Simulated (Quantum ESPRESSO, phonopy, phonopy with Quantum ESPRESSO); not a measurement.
### RbBr (Fm-3m): a volume series of phonon spectra

The structure is cubic, space group Fm-3m (No. 225). The conventional cell has a = 6.664 Å, b = 6.664 Å, c = 6.664 Å, α = 90.00°, β = 90.00°, γ = 90.00°. Nearest to Rb lie 6 Br at 3.33 Å. Nearest to Br lie 6 Rb at 3.33 Å. Farther neighbours and most contacts between anions are not listed.

```
Rb Br
1.0
     0.00000    3.33177    3.33177
     3.33177    0.00000    3.33177
     3.33177    3.33177    0.00000
Rb Br
1 1
Direct
  0.00000 0.00000 0.00000
  0.50000 0.50000 0.50000
```

* method: DFT LDA, scalar-relativistic, plane waves, GBRV ultrasoft pseudopotentials
* program: Quantum ESPRESSO 7.5, phonopy with Quantum ESPRESSO 4.10.0 / 7.5 and phonopy 4.10.0
* settings of one run: cutoff 40 Ry, 4×4×4 k-mesh, fixed occupations, 2×2×2 supercell, supercell k mesh 2×2×2, displacement 0.02 Å
* notes: The database entry behind the starting cell differs from later determinations by our own check (about 0.5 % short). The supercell is 7.9 Å across at its narrowest and was not tested against a larger one: only its own wavevectors are exact, and acoustic branches between them, with the entropy at low temperature, can be off.
* volume expansion coefficient at 300 K: 112.5 1e-6/K
* isothermal bulk modulus at 300 K: 15.27 GPa
* C_P at 300 K: 26.03 J/mol-atom/K
* Grüneisen parameter at 300 K: 1.602
* mean mode Grüneisen parameter at 300 K: 1.48

Near room temperature RbBr expands by 113 × 10⁻⁶/K in volume by LDA, with C_P = 26.0 J/(mol K) per mole of atoms and B_T = 15.3 GPa. C_P at room temperature is 104 % of the classical 3R an atom.

Wall times in the study that this comes from, which may hold more runs than are used here (LDA, RbBr, cutoff 40 Ry), on shared hosts:

| program | run | atoms | k-mesh | supercell | hardware | runs | wall time |
| --- | --- | --- | --- | --- | --- | --- | --- |
| Quantum ESPRESSO's pw.x | SCF | 2 | 4×4×4 | – | 4 MPI ranks of Intel Xeon Platinum 8488C (Sapphire Rapids) | 1 | 3.6 s |
| Quantum ESPRESSO's pw.x | cell relaxation | 2 | 6×6×6 | – | 4 MPI ranks of Intel Xeon Platinum 8488C (Sapphire Rapids) | 1 | 24 s |
| Quantum ESPRESSO's pw.x | SCF | 2 | 6×6×6 | – | 4 MPI ranks of Intel Xeon Platinum 8488C (Sapphire Rapids) | 6 | 4 to 4.8 s each |
| Quantum ESPRESSO's ph.x | phonons by linear response | 2 | 6×6×6 | – | 4 MPI ranks of Intel Xeon Platinum 8488C (Sapphire Rapids) | 6 | 44 to 58 s each |
| Quantum ESPRESSO's pw.x | SCF | 16 in the unit cell | 2×2×2 | 2×2×2 | 2 MPI ranks of Intel Xeon Platinum 8488C (Sapphire Rapids) | 7 | 1.7 to 2.4 min each |

Each time is that of one step. Some steps read the files of earlier runs, which need not all be listed here.

[Logs are printed without paths, hosts, clocks, repeated set-up lines and the standing remarks that a program may print on its own settings, such as how far it seeks lower states.]

[Hosts, paths, dates, database ids (printed as entryN), source tags and the programs' standing remarks are cut or masked in the printed files.]

[A step with changed settings may run another functional than the one named; its input shows which.]
